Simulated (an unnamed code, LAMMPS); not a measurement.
**A ladder of settings on glassy 32SiO2-46B2O3-11MgO-11CaO (mol %) (137 atoms)**

Aim: see how far forces, energy, pressure and gap of glassy 32SiO2-46B2O3-11MgO-11CaO (mol %) (137 atoms) move when the settings change, and what each change costs. A setting counts as converged where the r.m.s. difference of forces stays under 1 % of the r.m.s. force.

Calculated with the unnamed code; Kohn-Sham DFT, PBE, PAW (set soft_2), plane waves.

**1. The structure**

The cell holds 137 atoms: 12 Si, 34 B, 4 Mg, 4 Ca and 83 O. Its edges and angles: a = 11.729 Å, b = 11.729 Å, c = 11.729 Å, α = 90.0°, β = 90.0°, γ = 90.0°. 137 atoms (12 Si, 34 B, 4 Mg, 4 Ca, 83 O) placed at random at 2.18 g/cm³, melted at 3000 K for 20 ps at fixed volume with the Buckingham and Coulomb pair potential of Guillot and Sator (Geochim. Cosmochim. Acta 71, 1249 (2007)) with the boron terms of Wang et al. (J. Non-Cryst. Solids 498, 294 (2018)). Quenched from 3000 K to 300 K at 30 K/ps and fixed volume, held 10 ps at zero pressure.

What the set-up can't give: The quench rate of 30 K/ps is many orders above laboratory rates, so the cell is likely richer in defects and strain than a real sample. The starting topology of bonds comes from the classical model, and needn't be the one that DFT or experiment would give. Only the Γ point is sampled in the main run, in a cell whose shortest periodic width is 12 Å.

**2. Making the structure**

A classical potential supplies the starting structure, since it reaches far longer times than DFT.

This step: classical MD, Buckingham and Coulomb pair potential of Guillot and Sator (Geochim. Cosmochim. Acta 71, 1249 (2007)) with the boron terms of Wang et al. (J. Non-Cryst. Solids 498, 294 (2018)) (LAMMPS 22 Jul 2025 - Update 4).

in.lmp

```
# melt-quench of Si12B34Mg4Ca4O83
units metal
atom_style charge
boundary p p p
region box block 0 12.0359 0 12.0359 0 12.0359
create_box 5 box
mass 1 28.0850   # Si
mass 2 10.8100   # B
mass 3 24.3050   # Mg
mass 4 40.0780   # Ca
mass 5 15.9990   # O
create_atoms 1 random 12 37743 NULL overlap 1.5 maxtry 2000
create_atoms 2 random 34 37750 NULL overlap 1.5 maxtry 2000
create_atoms 3 random 4 37757 NULL overlap 1.5 maxtry 2000
create_atoms 4 random 4 37764 NULL overlap 1.5 maxtry 2000
create_atoms 5 random 83 37771 NULL overlap 1.5 maxtry 2000
pair_style buck/coul/long 9.0
pair_coeff * * 0.0 1.0 0.0
pair_coeff 1 5 50306.10 0.161 46.2978   # Si-O
pair_coeff 2 5 206941.81 0.124 35.0018   # B-O
pair_coeff 3 5 32652.64 0.178 27.281   # Mg-O
pair_coeff 4 5 155667.70 0.178 42.2597   # Ca-O
pair_coeff 5 5 9022.79 0.265 85.0921   # O-O
pair_coeff 2 2 484.40 0.35 0.0   # B-B
pair_coeff 1 2 337.70 0.29 0.0   # Si-B
set type 1 charge 1.89
set type 2 charge 1.4175
set type 3 charge 0.945
set type 4 charge 0.945
set type 5 charge -0.945
kspace_style pppm 1.0e-4
neigh_modify delay 0 every 1 check yes
thermo_style custom step time temp pe press density
thermo_modify norm yes
# [... 17 lines left out ...]
fix md all nvt temp 3000 300 0.1
run 90000 post no
unfix md
thermo 3333
fix md all npt temp 300 300 0.1 iso 0 0 1
run 10000 post no
unfix md
write_dump all custom glass.dump id type xs ys zs modify sort id
```

The run is started by

```
$ lmp -in in.lmp -log none -nocite
```

Numbers of over 12 decimals in the logs are rounded to 6 here.

The log of the run:

```text
LAMMPS (22 Jul 2025 - Update 4)
Created orthogonal box = (0 0 0) to (12.0359 12.0359 12.0359)
Created 12 atoms
Created 34 atoms
Created 4 atoms
Created 4 atoms
Created 83 atoms
PPPM initialization ...
  G vector (1/distance) = 0.3261271
  grid = 10 10 10
  estimated relative force accuracy = 6.6918602e-05
   Step          Time           Temp          PotEng         Press         Density
         0   0              0              1.4664012      1348540.1      2.1809742
       100   0.1            0             -10.884354     -34494.843      2.1809742
       122   0.122          0             -10.949942     -39896.776      2.1809742
122 steps with 137 atoms
Minimization stats:
  Stopping criterion = energy tolerance
  Energy initial, next-to-last, final =
       1.4664012126203  -10.9490613880694  -10.9499419853392
  Force two-norm initial, final = 587.96576 4.6560249
  Iterations, force evaluations = 122 200
[... 7 lines left out ...]
      3333   3.333          3266.5443     -10.742684      7977.2096      2.1809742
      6666   6.666          2811.5124     -10.705715      9291.4319      2.1809742
      9999   9.999          3192.3102     -10.701864     -1387.5135      2.1809742
     13332   13.332         2867.8634     -10.676003      10725.863      2.1809742
     16665   16.665         2943.5773     -10.702876     -30681.913      2.1809742
[... 2 lines left out ...]
20000 steps with 137 atoms
   Step          Time           Temp          PotEng         Press         Density
[... 12 lines left out ...]
90000 steps with 137 atoms
   Step          Time           Temp          PotEng         Press         Density
[... 1 line left out ...]
    113322   113.322        298.09312     -11.18486       1165.0669      2.3220863
    116655   116.655        318.34586     -11.186729     -2902.6696      2.352626
    119988   119.988        287.5574      -11.185989      5838.6853      2.3768357
    121000   121            328.31814     -11.181852     -0.21791795     2.3567422
10000 steps with 137 atoms
```

**3. Plane-wave single point**

This run is the reference for what follows, at a cutoff of 420 eV.

input.yaml

```yaml
crystal:
  lattice:
    - [11.72892, 0.0, 0.0]
    - [0.0, 11.72892, 0.0]
    - [0.0, 0.0, 11.72892]
  atoms:
    - { symbol: Si, position: [0.26449, 0.62785, 0.95788] }
    - { symbol: Si, position: [0.69676, 0.6425, 0.76699] }
    - { symbol: Si, position: [0.68475, 0.9867, 0.8868] }
    - { symbol: Si, position: [0.64354, 0.99428, 0.56705] }
    - { symbol: Si, position: [0.94349, 0.72091, 0.48777] }
    - { symbol: Si, position: [0.57664, 0.35054, 0.02435] }
    - { symbol: Si, position: [0.10557, 0.34772, 0.103] }
    - { symbol: Si, position: [0.03808, 0.16212, 0.77868] }
    - { symbol: Si, position: [0.83379, 0.03421, 0.21963] }
    - { symbol: Si, position: [0.34736, 0.86777, 0.91929] }
    - { symbol: Si, position: [0.19883, 0.80126, 0.56818] }
    - { symbol: Si, position: [0.63772, 0.74444, 0.52202] }
    - { symbol: B, position: [0.8657, 0.80782, 0.26364] }
    - { symbol: B, position: [0.08376, 0.13814, 0.0207] }
    - { symbol: B, position: [0.11485, 0.91919, 0.97638] }
    - { symbol: B, position: [0.57443, 0.5294, 0.16895] }
    - { symbol: B, position: [0.46292, 0.1971, 0.21543] }
    - { symbol: B, position: [0.95169, 0.23056, 0.33236] }
    - { symbol: B, position: [0.91874, 0.89392, 0.87422] }
    - { symbol: B, position: [0.90812, 0.73516, 0.72335] }
    - { symbol: B, position: [0.3371, 0.38842, 0.01139] }
    - { symbol: B, position: [0.76087, 0.19441, 0.04012] }
    - { symbol: B, position: [0.73626, 0.41493, 0.8394] }
    - { symbol: B, position: [0.89242, 0.39022, 0.00522] }
    - { symbol: B, position: [0.13289, 0.671, 0.7478] }
    - { symbol: B, position: [0.36521, 0.58974, 0.22121] }
    - { symbol: B, position: [0.04302, 0.49589, 0.47556] }
    - { symbol: B, position: [0.16276, 0.16834, 0.40828] }
    - { symbol: B, position: [0.20556, 0.97627, 0.26791] }
    - { symbol: B, position: [0.70696, 0.57794, 0.34842] }
    - { symbol: B, position: [0.15534, 0.50517, 0.28561] }
    - { symbol: B, position: [0.49836, 0.92253, 0.74488] }
    [... 99 atom lines left out ...]
    - { symbol: O, position: [0.1378, 0.49226, 0.40313] }
    - { symbol: O, position: [0.61979, 0.07932, 0.45821] }
    - { symbol: O, position: [0.21038, 0.87947, 0.92087] }
    - { symbol: O, position: [0.70242, 0.12037, 0.84601] }
    - { symbol: O, position: [0.63361, 0.40073, 0.90884] }
    - { symbol: O, position: [0.35835, 0.73221, 0.9581] }
kpoints:
  mp_grid: { grid: [1, 1, 1] }
hamiltonian:
  xc: pbe
scf:
  occupations: { method: fixed }
output:
  forces: true
  stress: true
  populations: true
  dos:
    method: { smearing: { sigma: 0.15 } }
    de: 0.1
    projected: { site_lists: { B: [B], Ca: [Ca], Mg: [Mg], O: [O], Si: [Si] } }
  eigenvalues: true
  write_density: true
  write_potential: true
  volumetric_format: npy
```

The run is started by

```
$ dft run input.yaml --threads 4 --pin off --max-ram 8192MiB --backend cpu --events-out ev --progress --plain --runs-dir out
```

The log of the run:

```text
Engine: dft, aarch64-unknown-linux-gnu
Pseudopotentials: kind: paw
Pseudopotential: Si, paw, valence charge 4, recommended cutoff 420 eV (normal), Si.paw
Pseudopotential: B, paw, valence charge 3, recommended cutoff 420 eV (normal), B.paw
Pseudopotential: Mg, paw, valence charge 10, recommended cutoff 420 eV (normal), Mg.paw
Pseudopotential: Ca, paw, valence charge 10, recommended cutoff 420 eV (normal), Ca.paw
Pseudopotential: O, paw, valence charge 6, recommended cutoff 420 eV (normal), O.paw
[... 5 lines on functional and potentials left out ...]
Crystal: 137 atoms, lattice volume = 1613.519 Å³
Basis set: ecut = 420 eV, 31463 PW (Γ), exchange–correlation on 160×160×160 points (8 copies of the dense FFT grid, shifted against one another)
Bands: 501, of which v1, the nominal top of the filled ones, is band 364 counted from 1 (363 counted from 0)
Symmetry: 1 space group operations
Space group: P1 (ITA 1), of the structure as read, at distance tolerance 1.2e-4 Å
k-points: 1
[... 11 lines on functional and potentials left out ...]
Initial density: superposition of atomic densities (neutral atoms: chi_scale 0, normalization atom), corrected by the library's trained network
Initial wavefunctions: pseudopotential atomic-orbital guess
Functional: x = pbe(κ = 0.804, μ = 0.219515), c = pbe(β = 0.066725)
SCF iter   1: F=—  HF=-75112.445937 eV  |F-HF|=—  |Δ(HF+E_count)|=         —  Δρ=4.19e-3  dr2=4.36e-1  ethr=1.77e-3  ⟨swp⟩=6.0  Hψ=1811  notcnv=0  defer=135
preconditioner: auto → Resta (q_TF=auto, 2.389 Å⁻¹)  ε∞=3.2  [insulator: Δε(μ)=3.359 eV  Ē_g=16.440 eV  n_scr=364 (ndim 8)  ℏωp=24.2 eV  f_vac=0.157  ε∞_Penn≈3.2]
SCF iter   2: F=—  HF=-75112.381104 eV  |F-HF|=—  |Δ(HF+E_count)|=   6.48e-2  Δρ=2.21e-3  dr2=1.06e-1  ethr=5.99e-5  ⟨swp⟩=3.0  Hψ=832  notcnv=0  defer=135
SCF iter   3: F=—  HF=-75112.362886 eV  |F-HF|=—  |Δ(HF+E_count)|=   1.82e-2  Δρ=9.70e-4  dr2=3.34e-2  ethr=1.45e-5  ⟨swp⟩=3.0  Hψ=624  notcnv=0  defer=135
SCF iter   4: F=—  HF=-75112.354304 eV  |F-HF|=—  |Δ(HF+E_count)|=   8.58e-3  Δρ=4.15e-4  dr2=3.37e-3  ethr=4.58e-6  ⟨swp⟩=3.0  Hψ=624  notcnv=0  defer=135
SCF iter   5: F=—  HF=-75112.353941 eV  |F-HF|=—  |Δ(HF+E_count)|=   3.62e-4  Δρ=2.40e-4  dr2=9.11e-4  ethr=4.62e-7  ⟨swp⟩=2.0  Hψ=829  notcnv=0  defer=135
SCF iter   6: F=—  HF=-75112.353879 eV  |F-HF|=—  |Δ(HF+E_count)|=   6.17e-5  Δρ=7.17e-5  dr2=8.73e-5  ethr=1.25e-7  ⟨swp⟩=3.0  Hψ=636  notcnv=0  defer=135
SCF iter   7: F=—  HF=-75112.353859 eV  |F-HF|=—  |Δ(HF+E_count)|=   2.07e-5  Δρ=3.37e-5  dr2=1.98e-5  ethr=1.20e-8  ⟨swp⟩=3.0  Hψ=732  notcnv=0  defer=135
SCF iter   8: F=—  HF=-75112.353867 eV  |F-HF|=—  |Δ(HF+E_count)|=   8.18e-6  Δρ=2.05e-5  dr2=6.36e-6  ethr=2.72e-9  ⟨swp⟩=3.0  Hψ=642  notcnv=0  defer=135
SCF iter   9: F=—  HF=-75112.353867 eV  |F-HF|=—  |Δ(HF+E_count)|=   1.66e-7  Δρ=4.87e-6  dr2=4.88e-7  ethr=8.74e-10  ⟨swp⟩=3.0  Hψ=640  notcnv=0  defer=135
SCF iter  10: F=—  HF=-75112.353867 eV  |F-HF|=—  |Δ(HF+E_count)|=   3.37e-7  Δρ=4.04e-6  dr2=2.16e-7  ethr=1.37e-11  ⟨swp⟩=25.0  Hψ=5524  notcnv=0
SCF iter  11: F=-75112.353867 eV  HF=-75112.353867 eV  |F-HF|=5.69e-9  |Δ(HF+E_count)|=   9.11e-9  Δρ=7.62e-7  dr2=1.06e-8  ethr=1.37e-11  ⟨swp⟩=8.0  Hψ=2860  notcnv=0
SCF 1 converged in 11 iterations: F = -75112.353867 eV  dr2 = 1.06e-8
  greatest PAW one-centre occupation: 1.000 electrons in one spin orbital (limit 2), on the Mg atom at site 46 (counted from 0), in its partial waves of l = 0
WARN: The input density's exchange-correlation potential varies sharply where the density is thin. Do not read a vacuum level from v_tot or v_xc, or from such a field of the output density. On a cell that repeats whose density bears no net charge and no dipole along the vacuum's axis use v_es (v_loc + v_h of the components); [...]
SCF converged after 11 iterations
Free energy (F): -75112.353867 eV
Harris-Foulkes:  -75112.353867 eV  (|F-HF|=5.69e-9)
Internal energy: -75112.353867 eV  (E = F + TS)
E sigma→0 (E₀):  -75112.353867 eV
Fermi energy:    4.809135 eV
--- Per-component energies (eV) ---
  E_band       = -5188.073640
  E_kinetic    = 18270.121141
  E_local      = -58355.127737  (includes V_loc(G=0)·N_el)
  E_nonlocal   = 5299.186898
  E_hartree    = 21803.819447
  E_xc         = -8516.723845
  E_vxc        = -10471.201296  (∫ρ·V_xc dr)
  E_paw        = -26620.877706  (= ΣΔE_a)
  E_vpaw       = -3538.905811  (= ΣTr[D̂ρ^β])
  E_aug_tail   = 0.211982  (compensation charges beyond the density's cutoff)
  E_ewald      = -26992.964046
  E_smearing   = -0.000000  (= −TS)
  E_closure    = 0.000000  (closes the sum)
  Σ components = -75112.353867   (vs F -75112.353867, Δ=0.00e0)
--- Forces (eV/Å), atoms counted from 1 ---
  atom   1  Si    -0.87786165    -1.52957096     0.87353520
  atom   2  Si    -0.28301701    -0.37545877     0.77750571
  atom   3  Si     2.36897869     1.00367796    -2.08356879
  atom   4  Si     0.34150977     1.15177813     1.10345537
  atom   5  Si     0.24475487    -1.93675260     1.06166375
  atom   6  Si     3.53264997     2.90181328    -0.40405398
  atom   7  Si     0.89118499     0.90426334    -1.82840864
  atom   8  Si    -1.27214884    -0.93229879    -1.80697392
  atom   9  Si    -2.55540896     3.79070692    -1.97898300
  atom  10  Si    -0.82853253     0.09432805     0.89416557
  atom  11  Si    -1.21817586     1.27602507     1.08230333
  atom  12  Si     1.53275076    -0.27899879     0.72415830
  atom  13  B     -4.07836621    -2.15636986    -0.31660832
  atom  14  B     -0.45357943    -0.69397742    -1.34211686
[...]
atom 136  O     -0.79617255     0.64522695     0.09190732
  atom 137  O      0.02763459    -0.65668273    -0.04595196
  max |Σ_I F_I| component: 3.03e-5 eV/Å
--- Stress (GPa, compression-positive) ---
       -5.586864       1.394170      -0.515336
        1.394172      -2.270776      -0.013360
       -0.515329      -0.013357      -1.967865
  P = ⅓ Tr σ = -3.2752 GPa (-32.752 kbar)
--- Band table (eV) ---
  k-point 0: bands = ["-70.6612", "-70.6262", "-70.0878", "-69.9433", [... 485 levels ...], "13.8909", "13.9502", "13.9898", "14.0304", "14.0655", "14.1114", "14.1372", "14.2029", "14.2399", "14.2636", "14.2847", "14.3306"]
--- Löwdin populations: 137 sites ---
  site symbol       q [e]
     0     Si      2.2501
     1     Si      2.2119
     2     Si      2.2480
[...]
136      O      6.7652
  spilling = 0.010394 (of n_electrons = 728.000000)
```

Run time: 39 s. Hardware: 4 threads of Arm Neoverse V2, shared host; peak memory 2.4 GiB.

The program notes that the exchange-correlation potential is rough where the density is thin.

The run gave:

```
free energy                                      : -75112.3539 eV
free energy per atom                             : -548.2654 eV/atom
SCF cycles                                       : 11
pressure                                         : -3.275 GPa
r.m.s. force component                           : 1.139 eV/Å
longest force                                    : 5.094 eV/Å
Fermi energy                                     : 4.809 eV
gap (highest filled to lowest empty level) : 2.663 eV
spilling of the projection                       : 0.01039
```

The r.m.s. force component of 1.1 eV/Å and the pressure of -3.3 GPa set the scale for the differences below.

**4. K-mesh 2×2×2**

Large cells are often run on few k-points; this run checks whether the reference had enough.

input.yaml, as its differences from that of step 3:

```diff
@@ -8,3 +8,3 @@
 kpoints:
-  mp_grid: { grid: [1, 1, 1] }
+  mp_grid: { grid: [2, 2, 2] }
 hamiltonian:
@@ -22,4 +22 @@
   eigenvalues: true
-  write_density: true
-  write_potential: true
-  volumetric_format: npy
```

The log of the run:

```text
[...]
Crystal: 137 atoms, lattice volume = 1613.519 Å³
Basis set: ecut = 420 eV, 31463 PW (Γ), exchange–correlation on 160×160×160 points (8 copies of the dense FFT grid, shifted against one another)
Bands: 501, of which v1, the nominal top of the filled ones, is band 364 counted from 1 (363 counted from 0)
Symmetry: 1 space group operations
[...]
k-points: 8
[...]
SCF iter   1: F=—  HF=-75112.487197 eV  |F-HF|=—  |Δ(HF+E_count)|=         —  Δρ=4.17e-3  dr2=4.35e-1  ethr=1.77e-3  ⟨swp⟩=5.9  Hψ=14498  notcnv=0  defer=1075
[...]
SCF iter  10: F=—  HF=-75112.393558 eV  |F-HF|=—  |Δ(HF+E_count)|=   3.32e-7  Δρ=3.97e-6  dr2=2.09e-7  ethr=1.37e-11  ⟨swp⟩=19.5  Hψ=31734  notcnv=0
SCF iter  11: F=-75112.393558 eV  HF=-75112.393558 eV  |F-HF|=4.92e-9  |Δ(HF+E_count)|=   5.73e-9  Δρ=7.90e-7  dr2=1.09e-8  ethr=1.37e-11  ⟨swp⟩=4.5  Hψ=13071  notcnv=0
SCF 1 converged in 11 iterations: F = -75112.393558 eV  dr2 = 1.09e-8
[...]
SCF converged after 11 iterations
Free energy (F): -75112.393558 eV
[...]
Internal energy: -75112.393558 eV  (E = F + TS)
E sigma→0 (E₀):  -75112.393558 eV
Fermi energy:    4.808360 eV
[...]
Σ components = -75112.393558   (vs F -75112.393558, Δ=0.00e0)
--- Forces (eV/Å), atoms counted from 1 ---
  atom   1  Si    -0.87710502    -1.52923607     0.87208119
  atom   2  Si    -0.28442891    -0.37491596     0.77757762
  atom   3  Si     2.36828159     1.00551218    -2.08162418
  atom   4  Si     0.33927844     1.15105383     1.10218813
[...]
atom 137  O      0.02765341    -0.65719485    -0.04576501
  max |Σ_I F_I| component: 3.39e-5 eV/Å
--- Stress (GPa, compression-positive) ---
       -5.587736       1.393394      -0.513971
        1.393395      -2.270800      -0.012579
       -0.513964      -0.012575      -1.964251
  P = ⅓ Tr σ = -3.2743 GPa (-32.743 kbar)
--- Band table (eV; the first three rows and the last of 8) ---
[...]
--- Löwdin populations: 137 sites ---
  site symbol       q [e]
     0     Si      2.2500
     1     Si      2.2118
     2     Si      2.2480
[...]
136      O      6.7652
  spilling = 0.010393 (of n_electrons = 728.000000)
```

It took 6 min on 4 threads; peak memory 6.3 GiB; 23 min of CPU time.

The program notes that it cut back its work space to fit the memory limit.

Forces differ from the reference by 2.0 meV/Å r.m.s., 0.18 % of their size, well within a tolerance of 1 %; the energy by -0.29 meV/atom. It took 6 min and 11 cycles; the reference's time can't be set against it, since the two runs asked for unlike analyses.

(Continued in part 2 of 3.)

[Logs are printed without paths, hosts, clocks, repeated set-up lines and the standing remarks that a program may print on its own settings, such as how far it seeks lower states.]

[Hosts, paths, dates, database ids (printed as entryN), source tags and the programs' standing remarks are cut or masked in the printed files.]
